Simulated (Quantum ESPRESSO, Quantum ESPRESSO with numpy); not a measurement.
# Strain and the band edges of InP, part 2 of 2

Aim: how do the band edges of InP move and split under small strains?

Quantum ESPRESSO 7.5; DFT LDA, scalar-relativistic, plane waves, GBRV ultrasoft pseudopotentials.

So far. Step 6 (Ground state of the strained cell: uniform, -1 %): The run ends at a pressure of 0.23 GPa. Step 8 (Ground state of the strained cell: along z, +1 %): The run ends at a pressure of -2.50 GPa.

The database entry behind the starting cell differs from later determinations by our own check (0.1 to 0.3 % short, probably kX units), so it need not match the best structure at ambient conditions.

## 10. Ground state of the strained cell: along z, -1 %

The same strain reversed: the difference of the two runs gives the linear term.

The cell differs from the one that the last finished run ended in (a 4.165 → 4.124 Å, b 4.165 → 4.124 Å, α 60.2 → 59.8°, β 60.2 → 59.8°, γ 59.7 → 60.3°).

Contents of scf.in:

```
&control
   calculation = 'scf'
   prefix = 'x'
   outdir = './tmp'
   pseudo_dir = './pseudo'
   tprnfor = .true.
   tstress = .true.
/
&system
   ibrav = 0
   nat = 2
   ntyp = 2
   ecutwfc = 40.0
   ecutrho = 240.0
   occupations = 'fixed'
   nbnd = 11
/
&electrons
   conv_thr = 1.0d-10
   mixing_beta = 0.7
   electron_maxstep = 100
/
ATOMIC_SPECIES
 In    114.8180  In.upf
 P      30.9738  P.upf
CELL_PARAMETERS angstrom
     0.000000000    2.930500000    2.901195000
     2.930500000    0.000000000    2.901195000
     2.930500000    2.930500000    0.000000000
ATOMIC_POSITIONS crystal
 In     0.000000000   0.000000000   0.000000000
 P      0.250000000   0.250000000   0.250000000
K_POINTS automatic
 8 8 8 0 0 0
```

The run is started by

```sh
$ OMP_NUM_THREADS=1 mpirun -n 4 pw.x -nk 4 -in scf.in > scf.out
```

What it wrote:

```text
[banner, memory and clock lines left out]
Program PWSCF v.7.5

     Message from routine setup:
     using ibrav=0 with symmetry is DISCOURAGED, use correct ibrav instead

     G-vector sticks info

     bravais-lattice index     =            0
     lattice parameter (alat)  =       7.7926  a.u.
     unit-cell volume          =     336.2691 (a.u.)^3
     number of atoms/cell      =            2
     number of atomic types    =            2
     number of electrons       =        18.00
[...]
atom    2 type  2   force =     0.00000000   -0.00000000    0.00000000

     Total force =     0.000000     Total SCF correction =     0.000000

     Computing stress (Cartesian axis) and pressure

          total   stress  (Ry/bohr**3)                   (kbar)     P=      -12.03
  -0.00009166  -0.00000000  -0.00000000          -13.48       -0.00       -0.00
  -0.00000000  -0.00009166   0.00000000           -0.00      -13.48        0.00
   0.00000000  -0.00000000  -0.00006211            0.00       -0.00       -9.14

     XML data file, charge density, pseudopotentials, collected wavefunctions
[key lines of the parts left out:]
!    total energy              =    -148.70344566 Ry
convergence has been achieved in  10 iterations
```

Wall time 5.1 s (4 MPI ranks of Arm Neoverse V2, shared host); peak memory 0.25 GiB; 20 s of CPU time.

The run ends at a pressure of -1.20 GPa.

## 11. Strained cell: along z, -1 %

Contents of bands.in:

```
&control
  verbosity = 'high'
   calculation = 'bands'
   prefix = 'x'
   outdir = './tmp'
   pseudo_dir = './pseudo'
/
&system
  nbnd = 17
   ibrav = 0
   nat = 2
   ntyp = 2
   ecutwfc = 40.0
   ecutrho = 240.0
   occupations = 'fixed'
/
&electrons
  diago_full_acc = .true.
  diago_thr_init = 1.0d-9
   conv_thr = 1.0d-10
   mixing_beta = 0.7
   electron_maxstep = 100
/
ATOMIC_SPECIES
 In    114.8180  In.upf
 P      30.9738  P.upf
CELL_PARAMETERS angstrom
     0.000000000    2.930500000    2.901195000
     2.930500000    0.000000000    2.901195000
     2.930500000    2.930500000    0.000000000
ATOMIC_POSITIONS crystal
 In     0.000000000   0.000000000   0.000000000
 P      0.250000000   0.250000000   0.250000000
K_POINTS crystal
 2
   0.000000000  0.000000000  0.000000000 1
   0.000000000  0.000000000  0.000000000 1
```

The run is started by

```sh
$ OMP_NUM_THREADS=1 mpirun -n 4 pw.x -nk 4 -in bands.in > bands.out
```

What it wrote:

```text
[banner, memory and clock lines left out]
Program PWSCF v.7.5

     Atomic positions and unit cell read from directory:
     ./tmp/x.save/

     Message from routine setup:
     using ibrav=0 with symmetry is DISCOURAGED, use correct ibrav instead

     Message from routine divide_et_impera:
     suboptimal parallelization: some nodes have no k-points

     G-vector sticks info

     bravais-lattice index     =            0
     lattice parameter (alat)  =       7.7926  a.u.
     unit-cell volume          =     336.2691 (a.u.)^3
     number of atoms/cell      =            2
[...]
Davidson diagonalization with overlap

     Computing kpt #:     1  of     1 on this pool

     ethr =  1.00E-09,  avg # of iterations = 37.0

     End of band structure calculation

          k = 0.0000 0.0000 0.0000 (  1451 PWs)   bands (ev):

    -7.3185  -7.3185  -7.3145  -7.1573  -7.1572  -4.7793   6.8484   6.8484
     6.8965   7.3744  10.7947  10.8108  10.8108  15.1434  16.2303  16.3822
    17.8064

          k = 0.0000 0.0000 0.0000 (  1451 PWs)   bands (ev):

    -7.3185  -7.3185  -7.3145  -7.1573  -7.1572  -4.7793   6.8484   6.8484
     6.8965   7.3744  10.7947  10.8108  10.8108  15.1434  16.2303  16.3822
    17.8064

     XML data file, pseudopotentials, collected wavefunctions
```

The job ended after 1.1 s (4 MPI ranks; peak memory 0.25 GiB; 4.3 s of CPU time).

From the highest filled level of the list; bands 1 to 9 are filled. Levels at the listed points:

```
k1  k2  k3  band 7 (eV)  band 8 (eV)  band 9 (eV)  band 10 (eV)  band 11 (eV)  band 12 (eV)
 0   0   0      -0.0481      -0.0481            0        0.4779         3.898         3.914
 0   0   0      -0.0481      -0.0481            0        0.4779         3.898         3.914
```

## 12. Ground state of the strained cell: shear along [111], +1 %

A shear along [111] gives the trigonal potential and C44. The ions follow it, since the sublattices can shift against each other.

The cell differs from the one that the last finished run ended in (a 4.124 → 4.186 Å, b 4.124 → 4.186 Å, c 4.144 → 4.186 Å, α 59.8 → 58.7°, β 59.8 → 58.7°, γ 60.3 → 58.7°).

Contents of relax.in:

```
&control
   calculation = 'relax'
   prefix = 'x'
   outdir = './tmp'
   pseudo_dir = './pseudo'
   tprnfor = .true.
   tstress = .true.
   forc_conv_thr = 1.5d-04
   etot_conv_thr = 1.0d-06
   nstep = 40
/
&system
   ibrav = 0
   nat = 2
   ntyp = 2
   ecutwfc = 40.0
   ecutrho = 240.0
   occupations = 'fixed'
   nbnd = 11
/
&electrons
   conv_thr = 1.0d-10
   mixing_beta = 0.7
   electron_maxstep = 100
/
&ions
/
ATOMIC_SPECIES
 In    114.8180  In.upf
 P      30.9738  P.upf
CELL_PARAMETERS angstrom
     0.058610000    2.959805000    2.959805000
     2.959805000    0.058610000    2.959805000
     2.959805000    2.959805000    0.058610000
ATOMIC_POSITIONS crystal
 In     0.000000000   0.000000000   0.000000000
 P      0.250000000   0.250000000   0.250000000
K_POINTS automatic
 8 8 8 0 0 0
```

The run is started by

```sh
$ OMP_NUM_THREADS=1 mpirun -n 4 pw.x -nk 4 -in relax.in > relax.out
```

What it wrote:

```text
[banner, memory and clock lines left out]
Program PWSCF v.7.5

     Message from routine setup:
     using ibrav=0 with symmetry is DISCOURAGED, use correct ibrav instead

     G-vector sticks info

     bravais-lattice index     =            0
     lattice parameter (alat)  =       7.9108  a.u.
     unit-cell volume          =     339.5645 (a.u.)^3
     number of atoms/cell      =            2
     number of atomic types    =            2
     number of electrons       =        18.00
[...]
Gradient error          =      4.0E-06 Ry/Bohr

     bfgs converged in   5 scf cycles and   4 bfgs steps
     (criteria: energy <  1.0E-06 Ry, force <  1.5E-04 Ry/Bohr)

     End of BFGS Geometry Optimization

     Final energy             =    -148.7026501628 Ry

     File ./tmp/x.bfgs deleted, as requested
Begin final coordinates

ATOMIC_POSITIONS (crystal)
In               0.0015691269        0.0015691269        0.0015691269
P                0.2484308731        0.2484308731        0.2484308731
End final coordinates

     XML data file, charge density, pseudopotentials, collected wavefunctions
[key lines of the parts left out:]
!    total energy              =    -148.70265016 Ry
convergence has been achieved in   5 iterations
```

Run time: 18 s. Hardware: 4 MPI ranks; peak memory 0.25 GiB; 70 s of CPU time.

The relaxation ends 1.9 meV an atom lower, with a largest force of 1.8e-4 eV/Å.

## 13. Strained cell: shear along [111], +1 %

Edit bands.in of step 11 so:

```diff
@@ -27,8 +27,8 @@
 CELL_PARAMETERS angstrom
-     0.000000000    2.930500000    2.901195000
-     2.930500000    0.000000000    2.901195000
-     2.930500000    2.930500000    0.000000000
+     0.058610000    2.959805000    2.959805000
+     2.959805000    0.058610000    2.959805000
+     2.959805000    2.959805000    0.058610000
 ATOMIC_POSITIONS crystal
- In     0.000000000   0.000000000   0.000000000
- P      0.250000000   0.250000000   0.250000000
+ In     0.001569127   0.001569127   0.001569127
+ P      0.248430873   0.248430873   0.248430873
 K_POINTS crystal
```

The run is started by

```sh
$ OMP_NUM_THREADS=1 mpirun -n 4 pw.x -nk 4 -in bands.in > bands.out
```

What it wrote:

```text
[banner, memory and clock lines left out]
Program PWSCF v.7.5

     Atomic positions and unit cell read from directory:
     ./tmp/x.save/

     Message from routine setup:
     using ibrav=0 with symmetry is DISCOURAGED, use correct ibrav instead

     Message from routine divide_et_impera:
     suboptimal parallelization: some nodes have no k-points

     G-vector sticks info

     bravais-lattice index     =            0
     lattice parameter (alat)  =       7.9108  a.u.
     unit-cell volume          =     339.5645 (a.u.)^3
     number of atoms/cell      =            2
[...]
Davidson diagonalization with overlap

     Computing kpt #:     1  of     1 on this pool

     ethr =  1.00E-09,  avg # of iterations = 58.0

     End of band structure calculation

          k = 0.0000 0.0000 0.0000 (  1447 PWs)   bands (ev):

    -7.4209  -7.4209  -7.4188  -7.2659  -7.2659  -4.8349   6.6021   6.8065
     6.8065   7.1770  10.4975  10.7931  10.7931  14.9832  16.1701  16.1701
    17.6612

          k = 0.0000 0.0000 0.0000 (  1447 PWs)   bands (ev):

    -7.4209  -7.4209  -7.4188  -7.2659  -7.2659  -4.8349   6.6021   6.8065
     6.8065   7.1770  10.4975  10.7931  10.7931  14.9832  16.1701  16.1701
    17.6612

     XML data file, pseudopotentials, collected wavefunctions
```

It took 1.2 s on 4 MPI ranks; peak memory 0.25 GiB.

From the highest filled level of the list; bands 1 to 9 are filled. Levels at the listed points:

```
k1  k2  k3  band 7 (eV)  band 8 (eV)  band 9 (eV)  band 10 (eV)  band 11 (eV)  band 12 (eV)
 0   0   0      -0.2045            0            0        0.3705         3.691         3.987
 0   0   0      -0.2045            0            0        0.3705         3.691         3.987
```

## 14. Ground state of the strained cell: shear along [111], -1 %

The same strain reversed: the difference of the two runs gives the linear term.

The cell differs from the one that the last finished run ended in (a 4.186 → 4.103 Å, b 4.186 → 4.103 Å, c 4.186 → 4.103 Å, α 58.7 → 61.3°, β 58.7 → 61.3°, γ 58.7 → 61.3°).

Edit relax.in of step 12 so:

```diff
@@ -31,5 +31,5 @@
 CELL_PARAMETERS angstrom
-     0.058610000    2.959805000    2.959805000
-     2.959805000    0.058610000    2.959805000
-     2.959805000    2.959805000    0.058610000
+    -0.058610000    2.901195000    2.901195000
+     2.901195000   -0.058610000    2.901195000
+     2.901195000    2.901195000   -0.058610000
 ATOMIC_POSITIONS crystal
```

The run is started by

```sh
$ OMP_NUM_THREADS=1 mpirun -n 4 pw.x -nk 4 -in relax.in > relax.out
```

What it wrote:

```text
[banner, memory and clock lines left out]
Program PWSCF v.7.5

     Message from routine setup:
     using ibrav=0 with symmetry is DISCOURAGED, use correct ibrav instead

     G-vector sticks info

     bravais-lattice index     =            0
     lattice parameter (alat)  =       7.7542  a.u.
     unit-cell volume          =     339.5632 (a.u.)^3
     number of atoms/cell      =            2
     number of atomic types    =            2
     number of electrons       =        18.00
[...]
Gradient error          =      1.9E-06 Ry/Bohr

     bfgs converged in   5 scf cycles and   4 bfgs steps
     (criteria: energy <  1.0E-06 Ry, force <  1.5E-04 Ry/Bohr)

     End of BFGS Geometry Optimization

     Final energy             =    -148.7026636277 Ry

     File ./tmp/x.bfgs deleted, as requested
Begin final coordinates

ATOMIC_POSITIONS (crystal)
In              -0.0017326677       -0.0017326677       -0.0017326677
P                0.2517326677        0.2517326677        0.2517326677
End final coordinates

     XML data file, charge density, pseudopotentials, collected wavefunctions
[key lines of the parts left out:]
!    total energy              =    -148.70266363 Ry
convergence has been achieved in   5 iterations
```

Run time: 18 s. Hardware: 4 MPI ranks; peak memory 0.25 GiB.

The relaxation ends 2.5 meV an atom lower, with a largest force of 8.3e-5 eV/Å.

## 15. Strained cell: shear along [111], -1 %

Edit bands.in of step 13 so:

```diff
@@ -27,8 +27,8 @@
 CELL_PARAMETERS angstrom
-     0.058610000    2.959805000    2.959805000
-     2.959805000    0.058610000    2.959805000
-     2.959805000    2.959805000    0.058610000
+    -0.058610000    2.901195000    2.901195000
+     2.901195000   -0.058610000    2.901195000
+     2.901195000    2.901195000   -0.058610000
 ATOMIC_POSITIONS crystal
- In     0.001569127   0.001569127   0.001569127
- P      0.248430873   0.248430873   0.248430873
+ In    -0.001732668  -0.001732668  -0.001732668
+ P      0.251732668   0.251732668   0.251732668
 K_POINTS crystal
```

The run is started by

```sh
$ OMP_NUM_THREADS=1 mpirun -n 4 pw.x -nk 4 -in bands.in > bands.out
```

What it wrote:

```text
[banner, memory and clock lines left out]
Program PWSCF v.7.5

     Atomic positions and unit cell read from directory:
     ./tmp/x.save/

     Message from routine setup:
     using ibrav=0 with symmetry is DISCOURAGED, use correct ibrav instead

     Message from routine divide_et_impera:
     suboptimal parallelization: some nodes have no k-points

     G-vector sticks info

     bravais-lattice index     =            0
     lattice parameter (alat)  =       7.7542  a.u.
     unit-cell volume          =     339.5632 (a.u.)^3
     number of atoms/cell      =            2
[...]
Davidson diagonalization with overlap

     Computing kpt #:     1  of     1 on this pool

     ethr =  1.00E-09,  avg # of iterations = 56.0

     End of band structure calculation

          k = 0.0000 0.0000 0.0000 (  1453 PWs)   bands (ev):

    -7.4211  -7.4197  -7.4197  -7.2658  -7.2658  -4.8348   6.6785   6.6785
     6.8538   7.1830  10.5787  10.5787  10.9244  14.9835  16.1698  16.1698
    17.6962

          k = 0.0000 0.0000 0.0000 (  1453 PWs)   bands (ev):

    -7.4211  -7.4197  -7.4197  -7.2658  -7.2658  -4.8348   6.6785   6.6785
     6.8538   7.1830  10.5787  10.5787  10.9244  14.9835  16.1698  16.1698
    17.6962

     XML data file, pseudopotentials, collected wavefunctions
```

Run time: 1.2 s. Hardware: 4 MPI ranks; peak memory 0.25 GiB.

From the highest filled level of the list; bands 1 to 9 are filled. Levels at the listed points:

```
k1  k2  k3  band 7 (eV)  band 8 (eV)  band 9 (eV)  band 10 (eV)  band 11 (eV)  band 12 (eV)
 0   0   0      -0.1752      -0.1752            0        0.3293         3.725         3.725
 0   0   0      -0.1752      -0.1752            0        0.3293         3.725         3.725
```

## 16. Deformation potentials

Levels of different cells share no zero. Differences between bands need none; single edges are taken against the potential at the nuclei and a deep semicore band.

This step: DFT LDA, scalar-relativistic, plane waves, GBRV ultrasoft pseudopotentials (Quantum ESPRESSO with numpy post-processing).

Numbers from this step:

```
bulk modulus                            : 64.9 GPa
conduction volume potential             : -7.992 eV, from the deepest semicore band
valence volume potential                : -2.646 eV, from the deepest semicore band
C11                                     : 94.4 GPa
C12                                     : 49.9 GPa
C44                                     : 45 GPa
shear deformation potential b           : -1.608 eV (Bir-Pikus, valence band at Γ)
shear deformation potential d           : -3.654 eV (Bir-Pikus, valence band at Γ)
effective acoustic potentials           : 7.99, 6 eV, electrons and holes, as the scattering model takes them: the volume part, with a shear part where a uniaxial potential or b and d were obtained; below cubic symmetry the r.m.s. over the strain directions that were run, each counted once
volume deformation potential of the gap : -5.345 eV, dE_gap/dlnV
pressure coefficient of the gap         : 82.4 meV/GPa
```

Central differences at +-0.01; hydro per unit volume strain; trig: xy = yz = xz; mean over a degenerate set; potential at the nuclei: smooth potential under a Gaussian of 0.2 Å, mean over atoms; neither reference gives absolute potentials. Deformation, by row:

```
strain        band  point  kx (Å⁻¹)  ky (Å⁻¹)  kz (Å⁻¹)  dE/d(strain), from the electrostatic potential at the nuclei (eV)  the same from the deepest semicore band (eV)  lowest branch less the mean (eV)  highest branch less the mean (eV)
 hydro  conduction      Γ         0         0         0                                                                 -6                                        -7.992                                 -                                  -
 hydro     valence      Γ         0         0         0                                                             -0.654                                        -2.646                                 0                                  0
    zz  conduction      Γ         0         0         0                                                             -6.001                                        -7.991                                 -                                  -
    zz     valence      Γ         0         0         0                                                              -0.65                                         -2.64                            -3.216                              1.608
  trig  conduction      Γ         0         0         0                                                               -0.3                                        -0.294                                 -                                  -
  trig     valence      Γ         0         0         0                                                              0.071                                         0.078                            -12.66                              6.328
```

One per cent more volume, by uniform scaling, moves the gap of 0.46 eV by -53 meV.

## 17. What came out

```json
{
  "bulk modulus": "64.9 GPa",
  "conduction volume potential": "-7.992 eV, from the deepest semicore band",
  "valence volume potential": "-2.646 eV, from the deepest semicore band",
  "C11": "94.4 GPa",
  "C12": "49.9 GPa",
  "C44": "45 GPa",
  "shear deformation potential b": "-1.608 eV (Bir-Pikus, valence band at Γ)",
  "shear deformation potential d": "-3.654 eV (Bir-Pikus, valence band at Γ)",
  "effective acoustic potentials": "7.99, 6 eV, electrons and holes, as the scattering model takes them: the volume part, with a shear part where a uniaxial potential or b and d were obtained; below cubic symmetry the r.m.s. over the strain directions that were run, each counted once",
  "volume deformation potential of the gap": "-5.345 eV, dE_gap/dlnV",
  "pressure coefficient of the gap": "82.4 meV/GPa"
}
```

What this shows: The gap changes by -5.34 eV per unit of uniform volume strain, and by 82 meV per GPa of hydrostatic pressure. Uniform shrinking of the cell opens the gap. Differences between bands need no reference. Shifts of a single edge depend on the reference, and neither one used here is absolute. Spin–orbit coupling is left out, which can shift and split bands of the heavier elements.

[Launcher and loader lines and one remark on files are left out of these logs.]

[Logs are printed without paths, hosts, clocks, repeated set-up lines and the standing remarks that a program may print on its own settings, such as how far it seeks lower states.]

[Hosts, paths, dates, database ids (printed as entryN), source tags and the programs' standing remarks are cut or masked in the printed files.]
